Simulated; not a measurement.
## Charge state +1 of H_i (antibonding, by P) in BP (F-43m)

How does the lattice of BP (F-43m) respond to H_i (antibonding, by P) at charge +1, and which states lie at the filling edge? The model is a cell of 54 host atoms with 1 H put in.

Method: plane-wave PAW DFT, r2SCAN; relaxation and single points of a defect supercell at fixed charge in a uniform background.

## (1) The structure

The cell holds 55 atoms: 27 B, 27 P and 1 H. Its edges and angles: a = 9.912 Å, b = 9.912 Å, c = 9.912 Å, α = 60.0°, β = 60.0°, γ = 60.0°. It derives from BP (space group F-43m). Nearest the centre at fractional (0.189, 0.523, 0.523): H55 at 0.00 Å, P10 at 1.47 Å, B17 at 2.07 Å, B29 at 2.07 Å, B33 at 2.07 Å, P46 at 2.27 Å, P8 at 2.27 Å, P4 at 2.27 Å. The cell carries charge +1.

As a file:

```xyz
55
Lattice="0.0000 7.0087 7.0087 7.0087 0.0000 7.0087 7.0087 7.0087 0.0000" Properties=species:S:1:pos:R:3 pbc="T T T"
B     0.0000    0.0000    0.0000
P     3.5043    3.5043    3.5043
B     2.3362    2.3362    0.0000
P     5.8406    5.8406    3.5043
B     4.6725    4.6725    0.0000
P     8.1768    8.1768    3.5043
B     2.3362    0.0000    2.3362
P     5.8406    3.5043    5.8406
B     4.6725    2.3362    2.3362
P     8.1768    5.8406    5.8406
B     7.0087    4.6725    2.3362
P    10.5130    8.1768    5.8406
B     4.6725    0.0000    4.6725
P     8.1768    3.5043    8.1768
B     7.0087    2.3362    4.6725
P    10.5130    5.8406    8.1768
B     9.3449    4.6725    4.6725
P    12.8493    8.1768    8.1768
B     0.0000    2.3362    2.3362
P     3.5043    5.8406    5.8406
B     2.3362    4.6725    2.3362
P     5.8406    8.1768    5.8406
B     4.6725    7.0087    2.3362
P     8.1768   10.5130    5.8406
B     2.3362    2.3362    4.6725
P     5.8406    5.8406    8.1768
B     4.6725    4.6725    4.6725
P     8.1768    8.1768    8.1768
B     7.0087    7.0087    4.6725
P    10.5130   10.5130    8.1768
B     4.6725    2.3362    7.0087
P     8.1768    5.8406   10.5130
B     7.0087    4.6725    7.0087
P    10.5130    8.1768   10.5130
B     9.3449    7.0087    7.0087
P    12.8493   10.5130   10.5130
B     0.0000    4.6725    4.6725
P     3.5043    8.1768    8.1768
B     2.3362    7.0087    4.6725
P     5.8406   10.5130    8.1768
B     4.6725    9.3449    4.6725
P     8.1768   12.8493    8.1768
B     2.3362    4.6725    7.0087
P     5.8406    8.1768   10.5130
B     4.6725    7.0087    7.0087
P     8.1768   10.5130   10.5130
B     7.0087    9.3449    7.0087
P    10.5130   12.8493   10.5130
B     4.6725    4.6725    9.3449
P     8.1768    8.1768   12.8493
B     7.0087    7.0087    9.3449
P    10.5130   10.5130   12.8493
B     9.3449    9.3449    9.3449
P    12.8493   12.8493   12.8493
H     7.3256    4.9894    4.9894
```

Known beforehand: the electronic dielectric constant, 9.31, and the static one, 9.42, computed on the host (DFPT, PBEsol, on the r2SCAN cell), and a cell off the functional's own equilibrium shifts the ionic part.

The relaxed host is scaled by +3.0 % along all axes; the dielectric constants are those of the unstrained host.

The cell's shortest repeat is 9.9 Å.

## (2) Relaxation, r2SCAN

Random displacements of about 0.05 Å break the site symmetry at the start, so that the relaxation can reach a distorted minimum if there is one. Forces are taken on a 2×2×2 shifted mesh. The cell holds 1 electron fewer than the neutral one, with a uniform background that keeps it neutral on the whole.

The input, qp1.relax/input.yaml:

```yaml
crystal:
  lattice:
    - [0.0, 2.33623097, 2.33623097]
    - [2.33623097, 0.0, 2.33623097]
    - [2.33623097, 2.33623097, 0.0]
  atoms:
    - { symbol: B, position: [0.0, 0.0, 0.0] }
    - { symbol: P, position: [0.75, 0.75, 0.75] }
  supercell: [3, 3, 3]
  defects:
    - { interstitial: { symbol: H, position: [0.189277, 0.522611, 0.522611] } }
total_charge: 1
basis:
  ecutwfc: 500
  xc_grid: 2
hamiltonian:
  xc: r2scan
  pseudopotentials: { kind: paw, paw: { folder: soft_1 } }
kpoints:
  mp_grid: { grid: [2, 2, 2], shift: [0.5, 0.5, 0.5] }
scf:
  occupations: { method: fixed }
  max_iter: 80
output:
  forces: true
  charged_corrections: { epsilon: 9.31, static_epsilon: 9.42 }
relax:
  f_tol: 0.02
  max_steps: 80
  random_displacement: { amplitude: 0.05, seed: 3117 }
checkpoint:
  write: "../qp1.relax.run"
  compress: false
  write_wavefunctions: true
  write_every: 100000
```

Started as:

```bash
$ dft run input.yaml --threads 4 --pin off --max-ram 7536MiB --backend cpu --events-out ev --progress --plain --runs-dir out
```

Numbers of over 12 decimals in the logs are rounded to 6 here.

The log of the run:

```text
[... repeated set-up lines and file paths are left out, and long positions are rounded to six places ...]
Engine: dft, x86_64-unknown-linux-gnu
Pseudopotentials: kind: paw
Pseudopotential: B, paw, valence charge 3, recommended cutoff 500 eV (meta_gga), soft_1/B.paw
Pseudopotential: P, paw, valence charge 5, recommended cutoff 500 eV (meta_gga), soft_1/P.paw
Pseudopotential: H, paw, valence charge 1, recommended cutoff 500 eV (meta_gga), soft_1/H.paw
Functional definition: r2SCAN
  parameter k0 = 0.174
  parameter k1 = 0.065
  parameter a1 = 4.9479
  exchange = r2scan_x(k0 = k0, k1 = k1, a1 = a1)
  correlation = r2scan_c
Crystal: 55 atoms, lattice volume = 688.559 Å³
Basis set: ecut = 500 eV, 17477 PW (Γ), exchange–correlation on 150×150×150 points (8 copies of the dense FFT grid, shifted against one another)
Bands: 163, of which v1, the nominal top of the filled ones, is band 108 counted from 1 (107 counted from 0)
Symmetry: 1 space group operations
k-points: 4 of 8 (time reversal used)
Non-local potential: B, projectors of the file, l = 0: 2, l = 1: 2, l = 2: 1
Non-local potential: P, projectors of the file, l = 0: 2, l = 1: 2, l = 2: 1
Non-local potential: H, projectors of the file, l = 0: 2, l = 1: 1
PAW form: soft (Blöchl's): semilocal exchange-correlation on the pseudo side does not see the compensation charge
PAW frozen core: B, regenerated for the run's functional (the file was generated under x = pbe(κ = 0.804, μ = 0.219515), c = pbe(β = 0.066725))
PAW frozen core: P, regenerated for the run's functional (the file was generated under x = pbe(κ = 0.804, μ = 0.219515), c = pbe(β = 0.066725))
PAW one-centre angular grid: B, 302 points (default); XC on 223 of its mesh's 2233 points in the sphere
PAW one-centre angular grid: P, 302 points (default); XC on 160 Gauss nodes
PAW one-centre angular grid: H, 302 points (default); XC on 160 Gauss nodes
Initial density: superposition of atomic densities (chi_scale 0.1, normalization cell, long waves kept (reshape's long-wave potential 0.01 eV rms))
Initial wavefunctions: pseudopotential atomic-orbital guess
Functional: x = r2scan, c = r2scan; τ floored in thin density (d = 2e-4 eV/Å³)
SCF iter   1: F=—  HF=-24776.203744 eV  |F-HF|=—  |Δ(HF+E_count)|=         —  Δρ=7.47e-2  dr2=4.17e1  dr2_τ=4.38e0  ethr=3.10e-3  ⟨swp⟩=5.0  Hψ=2383  notcnv=0  defer=207
preconditioner: auto → Resta (q_TF=auto, 2.249 Å⁻¹)  ε∞=4.5  [insulator: Δε(μ)=0.497 eV  Ē_g=11.123 eV  n_scr=136 (ndim 8)  ℏωp=20.8 eV  f_vac=0.000  ε∞_Penn≈4.5]
SCF iter   2: F=—  HF=-24768.765969 eV  |F-HF|=—  |Δ(HF+E_count)|=    7.44e0  Δρ=3.77e-2  dr2=9.18e0  dr2_τ=1.93e-1  ethr=3.10e-3  ⟨swp⟩=3.0  Hψ=1147  notcnv=0  defer=208
SCF iter   3: F=—  HF=-24768.159826 eV  |F-HF|=—  |Δ(HF+E_count)|=   6.06e-1  Δρ=8.64e-3  dr2=6.98e-1  dr2_τ=1.75e-2  ethr=3.10e-3  ⟨swp⟩=3.0  Hψ=909  notcnv=0  defer=209
SCF iter   4: F=—  HF=-24768.260874 eV  |F-HF|=—  |Δ(HF+E_count)|=   1.01e-1  Δρ=4.94e-3  dr2=5.19e-1  dr2_τ=7.52e-3  ethr=3.23e-4  ⟨swp⟩=4.0  Hψ=815  notcnv=0  defer=212
SCF iter   5: F=—  HF=-24768.174136 eV  |F-HF|=—  |Δ(HF+E_count)|=   8.67e-2  Δρ=2.44e-3  dr2=9.83e-2  dr2_τ=9.29e-4  ethr=2.40e-4  ⟨swp⟩=3.0  Hψ=699  notcnv=0  defer=212
SCF iter   6: F=—  HF=-24768.184304 eV  |F-HF|=—  |Δ(HF+E_count)|=   1.02e-2  Δρ=3.38e-3  dr2=2.10e-1  dr2_τ=1.67e-3  ethr=4.55e-5  ⟨swp⟩=4.0  Hψ=814  notcnv=0  defer=212
SCF iter   7: F=—  HF=-24768.166565 eV  |F-HF|=—  |Δ(HF+E_count)|=   1.77e-2  Δρ=1.15e-3  dr2=2.26e-2  dr2_τ=8.18e-5  ethr=4.55e-5  ⟨swp⟩=2.8  Hψ=475  notcnv=0  defer=212
SCF iter   8: F=—  HF=-24768.165820 eV  |F-HF|=—  |Δ(HF+E_count)|=   7.45e-4  Δρ=5.91e-4  dr2=5.78e-3  dr2_τ=5.59e-5  ethr=1.05e-5  ⟨swp⟩=3.0  Hψ=483  notcnv=0  defer=212
SCF iter   9: F=—  HF=-24768.165236 eV  |F-HF|=—  |Δ(HF+E_count)|=   5.84e-4  Δρ=1.95e-4  dr2=6.82e-4  dr2_τ=4.25e-6  ethr=2.67e-6  ⟨swp⟩=2.0  Hψ=776  notcnv=0  defer=212
SCF iter  10: F=—  HF=-24768.165209 eV  |F-HF|=—  |Δ(HF+E_count)|=   2.77e-5  Δρ=1.82e-4  dr2=4.44e-4  dr2_τ=4.16e-6  ethr=3.16e-7  ⟨swp⟩=1.8  Hψ=535  notcnv=0  defer=212
SCF iter  11: F=—  HF=-24768.165200 eV  |F-HF|=—  |Δ(HF+E_count)|=   8.99e-6  Δρ=1.47e-4  dr2=3.24e-4  dr2_τ=1.39e-6  ethr=2.06e-7  ⟨swp⟩=1.0  Hψ=466  notcnv=0  defer=212
SCF iter  12: F=—  HF=-24768.165183 eV  |F-HF|=—  |Δ(HF+E_count)|=   1.61e-5  Δρ=7.54e-5  dr2=9.15e-5  dr2_τ=3.85e-7  ethr=1.50e-7  ⟨swp⟩=1.0  Hψ=466  notcnv=0  defer=212
SCF iter  13: F=—  HF=-24768.165179 eV  |F-HF|=—  |Δ(HF+E_count)|=   4.83e-6  Δρ=2.81e-5  dr2=1.18e-5  dr2_τ=7.31e-8  ethr=4.24e-8  ⟨swp⟩=1.0  Hψ=466  notcnv=0  defer=212
SCF iter  14: F=-24768.165178 eV  HF=-24768.165178 eV  |F-HF|=1.89e-7  |Δ(HF+E_count)|=   8.08e-7  Δρ=4.53e-6  dr2=2.60e-7  dr2_τ=1.90e-9  ethr=4.63e-9  ⟨swp⟩=4.2  Hψ=1791  notcnv=0
SCF 1 converged in 14 iterations: F = -24768.165178 eV  dr2 = 2.60e-7
  greatest PAW one-centre occupation: 0.761 electrons in one spin orbital (limit 2), on the P atom at site 3 (counted from 0), in its partial waves of l = 0
relax step   1: F+E_penalty+E_count = -24768.16517767 eV  Δ(F+E_penalty+E_count) = +0.000e0 eV  max|allowed force component| = 1.210e0 eV/Å  Δτ_max = 0.0000 Å  (14 SCF iters, dr2 threshold 1.00e-5 eV, accepted)
[... the SCF cycles and remarks between the steps are left out from here to the last step ...]
relax step   2: F+E_penalty+E_count = -24769.05399869 eV  Δ(F+E_penalty+E_count) = -8.888e-1 eV  max|allowed force component| = 8.719e-1 eV/Å  Δτ_max = 0.0916 Å  (5 SCF iters, dr2 threshold 9.16e-5 eV, accepted)
relax step   3: F+E_penalty+E_count = -24769.52065386 eV  Δ(F+E_penalty+E_count) = -4.667e-1 eV  max|allowed force component| = 9.723e-1 eV/Å  Δτ_max = 0.1704 Å  (5 SCF iters, dr2 threshold 4.75e-5 eV, accepted)
relax step   4: F+E_penalty+E_count = -24769.84487274 eV  Δ(F+E_penalty+E_count) = -3.242e-1 eV  max|allowed force component| = 1.425e0 eV/Å  Δτ_max = 0.1953 Å  (5 SCF iters, dr2 threshold 1.00e-4 eV, accepted)
relax step   5: F+E_penalty+E_count = -24770.21464104 eV  Δ(F+E_penalty+E_count) = -3.698e-1 eV  max|allowed force component| = 1.477e0 eV/Å  Δτ_max = 0.1955 Å  (4 SCF iters, dr2 threshold 1.00e-4 eV, accepted)
relax step   6: F+E_penalty+E_count = -24770.49603996 eV  Δ(F+E_penalty+E_count) = -2.814e-1 eV  max|allowed force component| = 1.038e0 eV/Å  Δτ_max = 0.1951 Å  (4 SCF iters, dr2 threshold 1.00e-4 eV, accepted)
relax step   7: F+E_penalty+E_count = -24770.71424648 eV  Δ(F+E_penalty+E_count) = -2.182e-1 eV  max|allowed force component| = 4.760e-1 eV/Å  Δτ_max = 0.2000 Å  (5 SCF iters, dr2 threshold 1.00e-4 eV, accepted)
relax step   8: F+E_penalty+E_count = -24770.83265803 eV  Δ(F+E_penalty+E_count) = -1.184e-1 eV  max|allowed force component| = 4.748e-1 eV/Å  Δτ_max = 0.1954 Å  (4 SCF iters, dr2 threshold 4.76e-5 eV, accepted)
relax step   9: F+E_penalty+E_count = -24770.84469548 eV  Δ(F+E_penalty+E_count) = -1.204e-2 eV  max|allowed force component| = 7.378e-1 eV/Å  Δτ_max = 0.1997 Å  (4 SCF iters, dr2 threshold 4.74e-5 eV, accepted)
relax step  10: F+E_penalty+E_count = -24770.87107343 eV  Δ(F+E_penalty+E_count) = -2.638e-2 eV  max|allowed force component| = 2.376e-1 eV/Å  Δτ_max = 0.0744 Å  (4 SCF iters, dr2 threshold 1.00e-4 eV, accepted)
relax step  11: F+E_penalty+E_count = -24770.88387055 eV  Δ(F+E_penalty+E_count) = -1.280e-2 eV  max|allowed force component| = 1.964e-2 eV/Å  Δτ_max = 0.0822 Å  (4 SCF iters, dr2 threshold 5.86e-6 eV, accepted)
iter 1 solved again at ethr=1.49e-9 eV; its pass at ethr=3.10e-3 eV (dr2=3.22e-6 eV) is discarded
SCF iter   1: F=—  HF=-24770.883869 eV  |F-HF|=—  |Δ(HF+E_count)|=         —  Δρ=2.39e-5  dr2=3.22e-6  dr2_τ=1.38e-7  ethr=1.49e-9  ⟨swp⟩=1.0  Hψ=1537  notcnv=0  defer=212
SCF iter   2: F=—  HF=-24770.883870 eV  |F-HF|=—  |Δ(HF+E_count)|=   1.19e-6  Δρ=1.45e-5  dr2=1.13e-6  dr2_τ=2.73e-8  ethr=1.49e-9  ⟨swp⟩=2.0  Hψ=472  notcnv=0  defer=212
SCF iter   3: F=-24770.883871 eV  HF=-24770.883871 eV  |F-HF|=2.87e-9  |Δ(HF+E_count)|=   8.80e-7  Δρ=2.09e-6  dr2=3.69e-8  dr2_τ=3.17e-9  ethr=4.63e-11  ⟨swp⟩=4.0  Hψ=2334  notcnv=0
SCF 12 converged in 3 iterations: F = -24770.883871 eV  dr2 = 3.69e-8
relax step  12: F+E_penalty+E_count = -24770.88387120 eV  Δ(F+E_penalty+E_count) = -6.436e-7 eV  max|allowed force component| = 1.992e-2 eV/Å  Δτ_max = 0.0000 Å  (3 SCF iters, accepted)
NSCF: frozen V_eff on 4 k-points
the band table was solved once a step of the walk had ended and its energy, with any forces and stress, was formed, with the checks that follow a solve (4001 applications of the Hamiltonian). They found nothing against the state; [...]
iter 1 solved again at ethr=1.70e-11 eV; its pass at ethr=3.10e-3 eV (dr2=3.68e-8 eV) is discarded
SCF iter   1: F=—  HF=-24770.883871 eV  |F-HF|=—  |Δ(HF+E_count)|=         —  Δρ=2.09e-6  dr2=3.68e-8  dr2_τ=3.17e-9  ethr=1.70e-11  ⟨swp⟩=1.0  Hψ=1820  notcnv=0
SCF iter   2: F=-24770.883871 eV  HF=-24770.883871 eV  |F-HF|=6.14e-9  |Δ(HF+E_count)|=   6.93e-9  Δρ=1.21e-6  dr2=9.98e-9  dr2_τ=2.23e-10  ethr=1.70e-11  ⟨swp⟩=4.0  Hψ=1618  notcnv=0
SCF 13 converged in 2 iterations: F = -24770.883871 eV  dr2 = 9.98e-9
NSCF: frozen V_eff on 4 k-points
the band table was solved once a step of the walk had ended and its energy, with any forces and stress, was formed, with the checks that follow a solve (2514 applications of the Hamiltonian). They found nothing against the state; [...]
SCF converged after 2 iterations
Free energy (F): -24770.883871 eV
Harris-Foulkes:  -24770.883871 eV  (|F-HF|=6.14e-9)
Internal energy: -24770.883871 eV  (E = F + TS)
E sigma→0 (E₀):  -24770.883871 eV
Fermi energy:    7.819772 eV
--- Per-component energies (eV) ---
  E_band       = 327.740653
  E_kinetic    = 3147.548523
  E_local      = -1829.044739  (includes V_loc(G=0)·N_el)
  E_nonlocal   = 1040.468225
  E_hartree    = 498.620646
  E_xc         = -2701.538891
  E_vxc        = -2888.129758  (∫ρ·V_xc dr)
  E_paw        = -17426.677314  (= ΣΔE_a)
  E_vpaw       = -271.686304  (= ΣTr[D̂ρ^β])
  E_aug_tail   = -0.000078  (compensation charges beyond the density's cutoff)
  E_vtau       = 131.343629  (kinetic-family band-sum trace: ∫τ·v_τ [+ j·A + Jᵃ·Aᵃ] dr)
  E_ewald      = -7497.309562
  E_core_change = -2.950681  (= ΣΔE_core)
  E_smearing   = -0.000000  (= −TS)
  E_closure    = -0.000000  (closes the sum)
  E_deformation_potential = 14.912812  (in the stress; not in F)
  Σ components = -24770.883871   (vs F -24770.883871, Δ=0.00e0)
--- Forces (eV/Å), atoms counted from 1 ---
  atom   1  B     -0.00225131     0.00097426     0.00174765
  atom   2  P     -0.00895781     0.00205327    -0.00301711
  [... 1 atom left out ...]
  atom   4  P     -0.00338225    -0.00171140    -0.00419929
  [... 3 atoms left out ...]
  atom   8  P     -0.01105504    -0.00127600    -0.00795211
  [... 1 atom left out ...]
  atom  10  P      0.00945472     0.01617699    -0.00406552
  atom  11  B     -0.00121346     0.00395215     0.00007451
  [... 3 atoms left out ...]
  atom  15  B     -0.00404844    -0.00006064     0.00663807
  [... 1 atom left out ...]
  atom  17  B     -0.00983898     0.00531347     0.01980777
  [... 11 atoms left out ...]
  atom  29  B      0.00781977    -0.00442099     0.00862443
  [... 3 atoms left out ...]
  atom  33  B      0.01721255     0.01310189    -0.01217721
  [... 12 atoms left out ...]
  atom  46  P     -0.00200368    -0.00204015    -0.01071266
  [... 8 atoms left out ...]
  atom  55  H     -0.00533537    -0.00873899     0.01572360
  max |Σ_I F_I| component: 6.77e-3 eV/Å
--- Charged-cell corrections in eV (Makov–Payne, q = +1.000 e, ε = 9.420) ---
  F (periodic)     = -24770.883871  (uncorrected; the corrections below are reported, never added to it)
  E_corr1          = +0.249994  (monopole, q²α_M/2εL)
  F Makov-Payne    = -24770.633877  (F + E_corr1; no measured alignment; for a localised charge, not one spread in a band: unchecked)
  no potential alignment in this run, which stands beside a crystal: run the host's input off dft write-host-input, and read the two finished runs by dft place-levels (neither reads a slab, a wire or a sheet, whose cell leaves a vacuum)
--- Band table (eV) ---
  k-point 0: bands = ["-7.4054", "-6.4690", "-6.0206", "-5.8235", [... 155 left out ...] "14.2155", "14.3222", "14.3531", "14.8749"]
  k-point 1: bands = ["-7.1049", "-6.7840", "-6.4238", "-6.1082", [... 155 left out ...] "14.1642", "14.2531", "14.3009", "14.3888"]
  [... further k-points left out ...]
--- Relaxed structure (12 steps of the walk, 12 accepted, 0 SCFs on fresh bases) ---
  F+E_penalty+E_count = -24770.88387120 eV   max|allowed force component| = 1.992e-2 eV/Å
  atoms:
    - { symbol: B, position: [-0.000787, -0.002206, 0.001322] }
    - { symbol: P, position: [0.248899, 0.247131, 0.253099] }
    [... 1 atom left out ...]
    - { symbol: P, position: [0.248187, 0.248649, 0.585153] }
    [... 3 atoms left out ...]
    - { symbol: P, position: [0.249946, 0.581708, 0.242838] }
    [... 1 atom left out ...]
    - { symbol: P, position: [0.234444, 0.566141, 0.629252] }
    - { symbol: B, position: [-0.001030, 0.330707, 0.668939] }
    [... 3 atoms left out ...]
    - { symbol: B, position: [-0.000457, 0.665658, 0.334463] }
    [... 1 atom left out ...]
    - { symbol: B, position: [-0.007278, 0.663787, 0.675932] }
    [... 11 atoms left out ...]
    - { symbol: B, position: [0.332126, 0.324401, 0.675945] }
    [... 3 atoms left out ...]
    - { symbol: B, position: [0.348676, 0.680348, 0.286862] }
    [... 12 atoms left out ...]
    - { symbol: P, position: [0.916990, 0.579917, 0.585102] }
    [... 8 atoms left out ...]
    - { symbol: H, position: [0.284651, 0.614862, 0.449531] }
```

Run time: 1.7 min. Hardware: 4 threads of Intel Xeon 6975P-C (Granite Rapids), shared host; peak memory 3.3 GiB.

Step by step:

```
step  energy less that of the first step (eV)  largest force component (eV/Å)
   1                                   0.0000                          1.2104
   2                                  -0.8888                          0.8719
   3                                  -1.3555                          0.9723
   4                                  -1.6797                          1.4254
   5                                  -2.0495                          1.4768
   6                                  -2.3309                          1.0380
   7                                  -2.5491                          0.4760
   8                                  -2.6675                          0.4748
   9                                  -2.6795                          0.7378
  10                                  -2.7059                          0.2376
  11                                  -2.7187                          0.0196
  12                                  -2.7187                          0.0199
```

The atoms that moved most (Å, from the sites as typed, ahead of the random displacement, the mean shift of all atoms taken out):

```
atom      dx      dy      dz  length
 H55   0.137   0.148   1.313   1.328
 B33  -0.227  -0.227   0.201   0.378
 P10   0.204   0.204  -0.232   0.371
 B29   0.005   0.048  -0.074   0.088
 B17   0.048   0.005  -0.074   0.088
  P8  -0.059  -0.059  -0.014   0.084
  P6   0.013   0.024  -0.052   0.059
 P48   0.024   0.013  -0.052   0.059
```

The largest force component ends at 0.0199 eV/Å, within the tolerance of 0.02 eV/Å. The energy fell by 2.72 eV, counted from the randomly displaced start.

Neighbours of H55 at the end:

```csv
atom,distance (Å)
B33,1.329
P10,1.465
P8,2.432
B29,2.605
B17,2.614
P26,2.617
P14,2.626
B35,2.785
```

Among the bonds that opened: B33–P10 2.02 to 2.77 Å.

Among the atoms that came to bonding distance: B33–H55 1.33 Å (from 2.07).

(Continued in part 2 of 2.)

[Logs are printed without paths, hosts, clocks, repeated set-up lines and the standing remarks that a program may print on its own settings, such as how far it seeks lower states.]

[Hosts, paths, dates, database ids (printed as entryN), source tags and the programs' standing remarks are cut or masked in the printed files.]

[A defect's name tells the site on which it was built; relaxed atoms can leave that site.]

[For some hosts the program warned that the k-mesh of the response run may be too coarse for force constants and the static dielectric constant; such warnings are not shown here.]
